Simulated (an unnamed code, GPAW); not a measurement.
# Polarisability and absorbance of two-dimensional CdF2 (model structure), part 2 of 2

Wanted: the polarisability per area and the absorbance of a CdF2 (model structure) sheet. The cell was made here by substitution or stacking, whether or not such a phase is known. The cell is first relaxed with the unnamed code.

GPAW 26.7.0; DFT, LDA, plane-wave PAW (GPAW data sets), scalar-relativistic, RPA, optical limit.

So far: Starting point; Relaxation.

### 3. Ground state

The self-consistent density comes first; it also tells whether there is a gap, which decides the occupations and the need for a Drude term.

This step: DFT, LDA, plane-wave PAW (GPAW data sets), scalar-relativistic, ground state (GPAW 26.7.0).

The cell differs from the one that the last finished run ended in (c 28.128 → 18.821 Å).

File gs.py:

```python
from ase import Atoms
from ase.dft.bandgap import bandgap
from gpaw import GPAW, PW, FermiDirac

atoms = Atoms(['Cd', 'F', 'F'],
              cell=[[3.322754250696, 0.886006940330, 0.000000000000],
                    [0.890635283611, 3.321516656652, 0.000000000000],
                    [0.000000000000, 0.000000000000, 18.820760460000]],
              scaled_positions=[[0.172100299300, 0.337566692400, 0.500000000000],
                                [0.838895639375, 0.004362032475, 0.448319418200],
                                [0.505304959225, 0.670771352325, 0.551680581800]],
              pbc=[True, True, False])
atoms.calc = GPAW(mode=PW(400), xc='LDA', kpts={'size': (8, 8, 1), 'gamma': True},
                  occupations=FermiDirac(0.05), maxiter=150, txt='gs.txt')
print('energy (eV)', atoms.get_potential_energy())
print('Fermi level (eV)', atoms.calc.get_fermi_level())
print('valence electrons', atoms.calc.get_number_of_electrons())
print('gap (eV)', bandgap(atoms.calc, output=None)[0])
print('direct gap (eV)', bandgap(atoms.calc, direct=True, output=None)[0])
atoms.calc.write('gs.gpw')
```

On the command line:

```sh
$ OMP_NUM_THREADS=1 python gs.py
```

Numbers of over 12 decimals in the logs are rounded to 6 here.

Log:

```text
__  _  _
 | _ |_)|_||  |
 |__||  | ||/\| - 26.7.0

Versions:
  Python: 3.12.14
  ASE:    3.29.0
  Numpy:  2.5.5
  Scipy:  1.18.1
  Libxc:  7.0.0

Input parameters:
  mode=PW(ecut=400.0),
  kpts=MonkhorstPack(size=(8, 8, 1), gamma=True),
  maxiter=150,
  occupations=Occupations(name='fermi-dirac', width=0.05, fixmagmom=False),
  xc=XC(name='LDA')

Diagonalizing LCAO Hamiltonian
Converting LCAO to pw mode

            F

        Cd
            F

Atoms  # Å, Bohr magnetons
|   | symbol |        x |        y |         z |    initial magnetic moments |
| 0 |     Cd | 0.872496 | 1.273715 |  9.410380 | ( 0.0000,  0.0000,  0.0000) |
| 1 |      F | 2.791329 | 0.757756 |  8.437712 | ( 0.0000,  0.0000,  0.0000) |
| 2 |      F | 2.276417 | 2.675682 | 10.383048 | ( 0.0000,  0.0000,  0.0000) |

Unit cell  # Å
| periodic |        x |        y |         z |   lengths |    angles |
|      yes | 3.322754 | 0.886007 |  0.000000 |  3.438852 | 90.000000 |
|      yes | 0.890635 | 3.321517 |  0.000000 |  3.438852 | 90.000000 |
|       no | 0.000000 | 0.000000 | 18.820760 | 18.820760 | 60.059302 |

Number of symmetries: 1
Symmetry operations  # r_c * U_cc + t_c -> r_c
|   | kind |            matrix            |
| 0 |  E   |  1, 0, 0,  0, 1, 0,  0, 0, 1 |

BZ-sampling:
  Number of BZ points: 64
  Number of IBZ points: 34

  Monkhorst-Pack size: [8, 8, 1]
  Monkhorst-Pack shift: [0.0625, 0.0625, 0.0]

K-points  # in reciprocal-cell coordinates
|     |                                coordinates |     weight |
|   0 | (  0.00000000,   0.00000000,   0.00000000) | 0.01562500 |
|   1 | (  0.00000000,   0.12500000,   0.00000000) | 0.03125000 |
|   2 | (  0.00000000,   0.25000000,   0.00000000) | 0.03125000 |
|   3 | (  0.00000000,   0.37500000,   0.00000000) | 0.03125000 |
|   4 | (  0.00000000,   0.50000000,   0.00000000) | 0.01562500 |
|   5 | (  0.12500000,  -0.37500000,   0.00000000) | 0.03125000 |
|   6 | (  0.12500000,  -0.25000000,   0.00000000) | 0.03125000 |
|   7 | (  0.12500000,  -0.12500000,   0.00000000) | 0.03125000 |
|   8 | (  0.12500000,   0.00000000,   0.00000000) | 0.03125000 |
|   9 | (  0.12500000,   0.12500000,   0.00000000) | 0.03125000 |
| ... |                                            |            |
|  33 | (  0.50000000,   0.50000000,   0.00000000) | 0.01562500 |

Plane wave coefficients: 3545
Cutoff: 400.0 eV

Spin-components: 1 (collinear spins)
Bands:           17
Projectors:      16
Spin-degeneracy: 2
Datatype:        complex128

Parallelization:
  kpt:    1
  domain: 1
  band:   1

Density:
  Valence electrons: 26.0
  Components: 1
  Grid points: [16 16 90]
  Charge: 0.0  # |e|

Potential:
  Grid points: [16 16 90]

species:
  Cd:
    name:    Cadmium
    id:
    Z:       48.0
    valence: 12
    core:    36
    charge:  0.0  # [|e|]
    compensation charges:
      type: gauss
      rc: 0.38  # [Å]
      lmax: 2
    cutoffs:
      filter: 2.12  # [Å]
      core: 2.62  # [Å]
    projectors
    | kind |    occ | energy [eV] | rcut [Å] |
    |   5s |  2.000 |      -5.950 |    1.191 |
    |   5p |  0.000 |      -1.328 |    1.228 |
    |   4d | 10.000 |     -11.904 |    1.164 |
    |    s |        |      21.261 |    1.191 |
    |    p |        |      25.883 |    1.228 |
    |    d |        |      15.307 |    1.164 |

    Using partial waves for Cd as LCAO basis

  F:
    name:    Fluorine
    id:
    Z:       9.0
    valence: 7
    core:    2
    charge:  0.0  # [|e|]
    compensation charges:
      type: gauss
      rc: 0.20  # [Å]
      lmax: 2
    cutoffs:
      filter: 1.14  # [Å]
      core: 0.74  # [Å]
    projectors
    | kind |    occ | energy [eV] | rcut [Å] |
    |   2s |  2.000 |     -29.647 |    0.635 |
    |   2p |  5.000 |     -11.293 |    0.635 |
    |    s |        |      -2.435 |    0.635 |
    |    p |        |      15.918 |    0.635 |
    |    d |        |       0.000 |    0.635 |

    Using partial waves for F as LCAO basis

Reference energy: -157433.884236  # eV

eigensolver:
  PPCG
  Converge bands: occupied
  niter=2

density mixing:
  MSR1-Mixer
  Pratt-step length: 0.05
  Maximum mixing coefficient: 0.75
  Old densities: 10
  SVD Regularization: 0.005
  Good broyden scale: 1.0
  Trust region scale: 1.0
  Backstep threshold: 4.0
  History deletion threshold: 6.0
  Fourier metric: weight=20.0, sigma=0.015

occupation numbers:
  Fermi-Dirac:
    width: 0.0500  # eV

poisson solver:
  ecut: 3200.0  # eV

xc functional:
  name: None

convergence criteria:
- Maximum [total energy] change in last 3 cyles: 0.0005 eV / valence electron
- Maximum integral of absolute [dens]ity change: 0.0001 electrons / valence electron
- Maximum integral of absolute [eigenst]ate change: 4e-08 eV^2 / valence electron
maximum number of iterations: 150

SCF iterations
|iter     |      energy | eigst |  dens |
|iter:   1||  -11.371165 | -0.73 |       |
|iter:   2||  -11.064329 | -2.15 | -1.09 |
|iter:   3||  -10.106751 | -0.74 | -1.13 |
|iter:   4||  -10.067291 | -2.93 | -1.55 |
|iter:   5||  -10.057954 | -3.22 | -1.91 |
|iter:   6||  -10.057978c| -4.90 | -2.97 |
|iter:   7||  -10.057991c| -6.33 | -3.38 |
|iter:   8||  -10.057991c| -7.51c| -3.98 |
|iter:   9||  -10.057991c| -7.84c| -4.95c|

Converged in 9 steps
Energy contributions relative to reference atoms: (reference = -157433.884236)

Energy contributions:
  Kinetic:          20.501417
  Coulomb:         -15.853607
  Zero:              0.432528
  External:          0.000000
  Xc:              -15.138330
  Entropy:          -0.000000
  Spinorbit:         0.000000
  ----------------------------
  Free energy:     -10.057991
  Extrapolated:    -10.057991

dipole moment: (-6.080808, -11.934443, -0.000048)  # |e|*Ang

Fermi level: -5.160
Eigenvalues  # (at kpt = [0.000, 0.000, 0.000])
| band index |      eig [eV] | occ [0-2] |
|          0 |       -27.360 |     2.000 |
|        ... |               |           |
|          5 |       -11.130 |     2.000 |
|          6 |       -11.130 |     2.000 |
|          7 |        -8.557 |     2.000 |
|          8 |        -8.426 |     2.000 |
|          9 |        -8.422 |     2.000 |
|         10 |        -8.046 |     2.000 |
|         11 |        -6.735 |     2.000 |
|         12 |        -6.731 |     2.000 |
|         13 |        -3.007 |     0.000 |
|         14 |         0.316 |     0.000 |
|         15 |         1.835 |     0.000 |
|         16 |         2.389 |     0.000 |

Gap: 3.724 eV
Transition (v -> c):
  (s=0, k=0, n=12, [0.00, 0.00, 0.00]) -> (s=0, k=0, n=13, [0.00, 0.00, 0.00])
No difference between direct/indirect transitions
vacuum-level: 2.120  # V

--- standard output ---
energy (eV) -10.057991
Fermi level (eV) -5.159877
valence electrons 26.0
gap (eV) 3.723678
direct gap (eV) 3.723678
```

Numbers from this step:

```
energy                 : -10.06 eV
Fermi energy           : -5.160 eV
gap on the k-mesh      : 3.724 eV
direct gap on the mesh : 3.724 eV
electrons              : 26
```

There is a gap, 3.72 eV on this mesh (points off the mesh can give less), so no carriers' term is needed.

### 4. Bands for the response

At the fixed density, many empty bands are solved on the mesh of the response, since the spectrum sums over them.

This step: DFT, LDA, plane-wave PAW (GPAW data sets), scalar-relativistic, bands at fixed density (GPAW 26.7.0).

File nscf.py:

```python
from ase.dft.bandgap import bandgap
from gpaw import GPAW, FermiDirac

calc = GPAW('gs.gpw').fixed_density(kpts={'size': (24, 24, 1), 'gamma': True}, nbands=54, convergence={'bands': 48},
                                    occupations=FermiDirac(0.001), txt='nscf.txt')
print('gap (eV)', bandgap(calc, output=None)[0])
print('direct gap (eV)', bandgap(calc, direct=True, output=None)[0])
print('top band over the Fermi level (eV)', min(calc.get_eigenvalues(kpt=k)[47] for k in range(len(calc.get_ibz_k_points()))) - calc.get_fermi_level())
calc.write('full.gpw', mode='all')
```

On the command line:

```sh
$ OMP_NUM_THREADS=1 python nscf.py
```

Log:

```text
Diagonalizing LCAO Hamiltonian
Converting LCAO to pw mode
convergence criteria:
- Maximum integral of absolute [eigenst]ate change: 4e-08 eV^2 / valence electron
maximum number of iterations: 150

SCF iterations
|iter     |      energy | eigst |  dens |
|iter:   1||             | +3.42 |       |
|iter:   2||             | +2.04 |       |
|iter:   3||             | +1.01 |       |
|iter:   4||             | -0.17 |       |
|iter:   5||             | -1.21 |       |
|iter:   6||             | -2.05 |       |
|iter:   7||             | -2.77 |       |
|iter:   8||             | -3.44 |       |
|iter:   9||             | -4.10 |       |
|iter:  10||             | -4.71 |       |
|iter:  11||             | -5.33 |       |
|iter:  12||             | -5.91 |       |
|iter:  13||             | -6.55 |       |
|iter:  14||             | -7.09 |       |
|iter:  15||             | -7.64c|       |
SCF steps: 15
  __  _  _
 | _ |_)|_||  |
 |__||  | ||/\| - 26.7.0

Versions:
  Python: 3.12.14
  ASE:    3.29.0
  Numpy:  2.5.5
  Scipy:  1.18.1
  Libxc:  7.0.0

Input parameters:
  mode=PW(ecut=400.0),
  convergence={'bands': 48},
  gpts=array([16, 16, 90]),
  kpts=MonkhorstPack(size=(24, 24, 1), gamma=True),
  maxiter=150,
  nbands=54,
  occupations=Occupations(name='fermi-dirac', width=0.001, fixmagmom=False),
  parallel={},
  xc=XC(name='LDA')

--- standard output ---
gap (eV) 3.723678
direct gap (eV) 3.723678
top band over the Fermi level (eV) 22.438548
```

### 5. Dielectric function, RPA

Transitions between filled and empty bands, summed over the zone, give the optical response, so mesh, band count and broadening shape it.

The induced potential is part of this response.

This step: DFT, LDA, plane-wave PAW (GPAW data sets), scalar-relativistic, RPA, optical limit (GPAW 26.7.0).

File df.py:

```python
from gpaw.response.df import DielectricFunction

df = DielectricFunction('full.gpw', frequencies={'type': 'nonlinear', 'domega0': 0.03, 'omega2': 8},
                        ecut=50,
                        eta=0.2,
                        nbands=48,
                        truncation='2D',
                        txt='df.txt')
for direction in ['x', 'y', 'z']:
    df.get_polarizability(xc='RPA', direction=direction, filename=f'df_{direction}.csv')
```

On the command line:

```sh
$ OMP_NUM_THREADS=1 python df.py
```

Log:

```text
Using integrator: PointIntegrator
NonLinearFrequencyDescriptor(from 0.000 to 46.898 eV, 457 points)
Nonperiodic BCs:  [False False  True]
Using integrator: PointIntegrator
NonLinearFrequencyDescriptor(from 0.000 to 46.898 eV, 457 points)
Nonperiodic BCs:  [False False  True]

Calculating chi0 body with:
    Ground state adapter containing:
    Number of spins: 1
    Number of kpoints: 576
    Number of irreducible kpoints: 290
    Number of completely occupied states: 13
    Number of partially occupied states: 13

    Linear response parametrization:
    q_c: [0.0, 0.0, 0.0]
    Number of frequency points: 457
    Planewave cutoff: 50.0
    Number of bands: 48
    Number of planewaves: 123
    Broadening (eta): 0.2

Integrating chi0 body.

Symmetries of q_c:
    Direct symmetries (Uq -> q): 1
    Indirect symmetries (TUq -> q): 1
In total 2 allowed symmetries.

290 groups of equivalent kpoints. 49.652778% reduction.

Integral kind: spectral function

Calculating chi0 optical extensions with:
    Ground state adapter containing:
    Number of spins: 1
    Number of kpoints: 576
    Number of irreducible kpoints: 290
    Number of completely occupied states: 13
    Number of partially occupied states: 13

    Linear response parametrization:
    Number of frequency points: 457
    Planewave cutoff: 50.0
    Number of bands: 48
    Number of planewaves: 123
    Broadening (eta): 0.2
Integrating chi0 head and wings.

Symmetries of q_c:
    Direct symmetries (Uq -> q): 1
    Indirect symmetries (TUq -> q): 1
In total 2 allowed symmetries.

290 groups of equivalent kpoints. 49.652778% reduction.

Integral kind: spectral function wings
```

This step gave:

```
static polarisability along x : 0.5167 Å
strongest absorbance peak     : 15.32 eV
peak absorbance               : 5.777 %
```

Some rows of df_x.csv (energy; Re and Im without local fields; Re and Im with them):

```text
0.000000, 0.530325, 0.000000, 0.516721, 0.000000
0.555532, 0.532551, 0.001620, 0.518892, 0.001580
1.143969, 0.539983, 0.003493, 0.526138, 0.003406
1.768324, 0.554427, 0.005904, 0.540226, 0.005760
2.431988, 0.579394, 0.009487, 0.564595, 0.009265
3.138794, 0.622913, 0.016273, 0.607134, 0.015928
3.893091, 0.705821, 0.045326, 0.688340, 0.044743
4.699832, 0.821961, 0.128292, 0.800753, 0.126800
5.564682, 0.874770, 0.598049, 0.852683, 0.583994
6.494155, 0.543175, 0.555498, 0.525872, 0.544826
7.495775, 0.425443, 0.596021, 0.406035, 0.582276
8.578281, 0.436880, 0.507535, 0.417297, 0.487057
9.751884, 0.166478, 0.889520, 0.182202, 0.857640
11.028587, 0.023521, 0.418374, -0.004675, 0.410344
12.422601, 0.166447, 0.507280, 0.151528, 0.468327
13.950874, -0.017125, 0.480049, -0.012763, 0.438175
15.633783, -0.173139, 0.576394, -0.130671, 0.549478
17.496047, -0.208793, 0.307014, -0.186731, 0.302829
19.567954, -0.152045, 0.276685, -0.121964, 0.261899
21.887015, -0.171991, 0.238262, -0.145570, 0.247526
```

The absorbance of the free sheet, E ∥ x or y has structure finer than the step of the table below, so its rows give means over 1 eV, whole bins alone (the curve runs from 0 to 22.3 eV). Peaks (eV: height): 9.5: 5.19, 12.8: 4.37, 15.3: 5.77.

Values under the direct gap are tails of Lorentzian lines. Absorbance of the free sheet, E ∥ x or y against photon energy; means over each step:

photon energy (eV), absorbance of the free sheet, E ∥ x or y (%) and a bar:
```
        1       0.00 
        2       0.01 
        3       0.03 
        4       0.15 #
        5       0.77 #####
        6       2.17 #############
        7       2.43 ###############
        8       2.58 ################
        9       3.45 #####################
       10       4.69 #############################
       11       2.88 ##################
       12       3.28 ####################
       13       4.02 #########################
       14       3.91 ########################
       15       4.81 ##############################
       16       4.89 ##############################
       17       3.78 #######################
       18       3.16 ###################
       19       3.04 ###################
       20       3.16 ###################
       21       3.06 ###################
```

The Im polarisability per area has structure finer than the step of the table below, so its rows give means over 0.5 eV, whole bins alone (the curve runs from 0 to 22.3 eV). Peaks (eV: height): E ∥ x or y 7.32: 0.607, 9.55: 0.901, 12.83: 0.559, 15.34: 0.627; E ∥ z 11.25: 0.108.

Values under the direct gap are tails of Lorentzian lines. Im polarisability per area against photon energy; means over each step:

```csv
photon energy (eV),E ∥ x or y (Å),E ∥ z (Å)
0.5,0.00142,1.5e-4
1.0,0.00294,3.0e-4
1.5,0.00469,4.7e-4
2.0,0.00685,6.7e-4
2.5,0.00979,9.0e-4
3.0,0.0143,0.00121
3.5,0.0241,0.00166
4.0,0.0543,0.00246
4.5,0.103,0.00451
5.0,0.197,0.0146
5.5,0.513,0.0311
6.0,0.591,0.0386
6.5,0.538,0.0419
7.0,0.556,0.0425
7.5,0.581,0.0414
8.0,0.517,0.0370
8.5,0.490,0.0286
9.0,0.584,0.0282
9.5,0.854,0.0362
10.0,0.805,0.0601
10.5,0.563,0.0683
11.0,0.415,0.0934
11.5,0.384,0.0892
12.0,0.452,0.0587
12.5,0.493,0.0777
13.0,0.513,0.0837
13.5,0.495,0.0836
14.0,0.444,0.0912
14.5,0.437,0.0898
15.0,0.530,0.0923
15.5,0.584,0.110
16.0,0.508,0.141
16.5,0.435,0.168
17.0,0.364,0.173
17.5,0.305,0.165
18.0,0.286,0.197
18.5,0.266,0.214
19.0,0.257,0.209
19.5,0.261,0.188
20.0,0.261,0.209
20.5,0.233,0.245
21.0,0.235,0.257
21.5,0.250,0.251
22.0,0.241,0.260
```

Re polarisability per area against photon energy:

```csv
photon energy (eV),E ∥ x or y (Å),E ∥ z (Å)
0,0.517,0.167
1,0.524,0.167
2,0.547,0.170
3,0.597,0.174
4,0.701,0.183
5,0.880,0.203
6,0.626,0.192
7,0.527,0.182
8,0.368,0.176
9,0.514,0.197
10,0.0384,0.218
11,-0.00825,0.215
12,0.139,0.186
13,0.0252,0.190
14,-0.00368,0.209
15,0.0927,0.226
16,-0.148,0.245
17,-0.219,0.203
18,-0.169,0.226
19,-0.138,0.171
20,-0.142,0.210
21,-0.114,0.168
22,-0.148,0.172
```

### 6. Results

| Property | Result |
| --- | --- |
| static polarisability along x | 0.517 Å |
| strongest absorbance peak | 15.3 eV |
| peak absorbance | 5.78 % |

At this level (LDA, RPA) the CdF2 sheet has a static in-plane polarisability of 0.52 Å and absorbs 0.0 % of green light at normal incidence. In the base run the highest peak of the absorbance is 5.8 % of normally incident light, at 15.32 eV (E ∥ x, up to 22 eV). On the mesh the gap is 3.72 eV and the least direct gap 3.72 eV. Excitons and phonon-assisted transitions are missing; LDA gaps are as a rule too small, which pulls the onset down and the polarisability up. The sum runs over mesh points, so small or evenly spaced maxima can still be ripples of the mesh. The curves end at 22 eV, about where the summed bands run out. GPAW gives the polarisability directly, with the Coulomb interaction cut off across the sheet. In this version of GPAW the matrix elements of the optical limit are incomplete, which can lower ε − 1 by up to a tenth where first-row anions or d states rule, and shift it by more in d metals. Besides steps told in other documents, this task had 1 step that ran out of time; those not told in a step above aren't shown.

[Machine, clock and banner lines and Python warnings are left out of the logs.]

[Logs are printed without paths, hosts, clocks, repeated set-up lines and the standing remarks that a program may print on its own settings, such as how far it seeks lower states.]

[Hosts, paths, dates, database ids (printed as entryN), source tags and the programs' standing remarks are cut or masked in the printed files.]
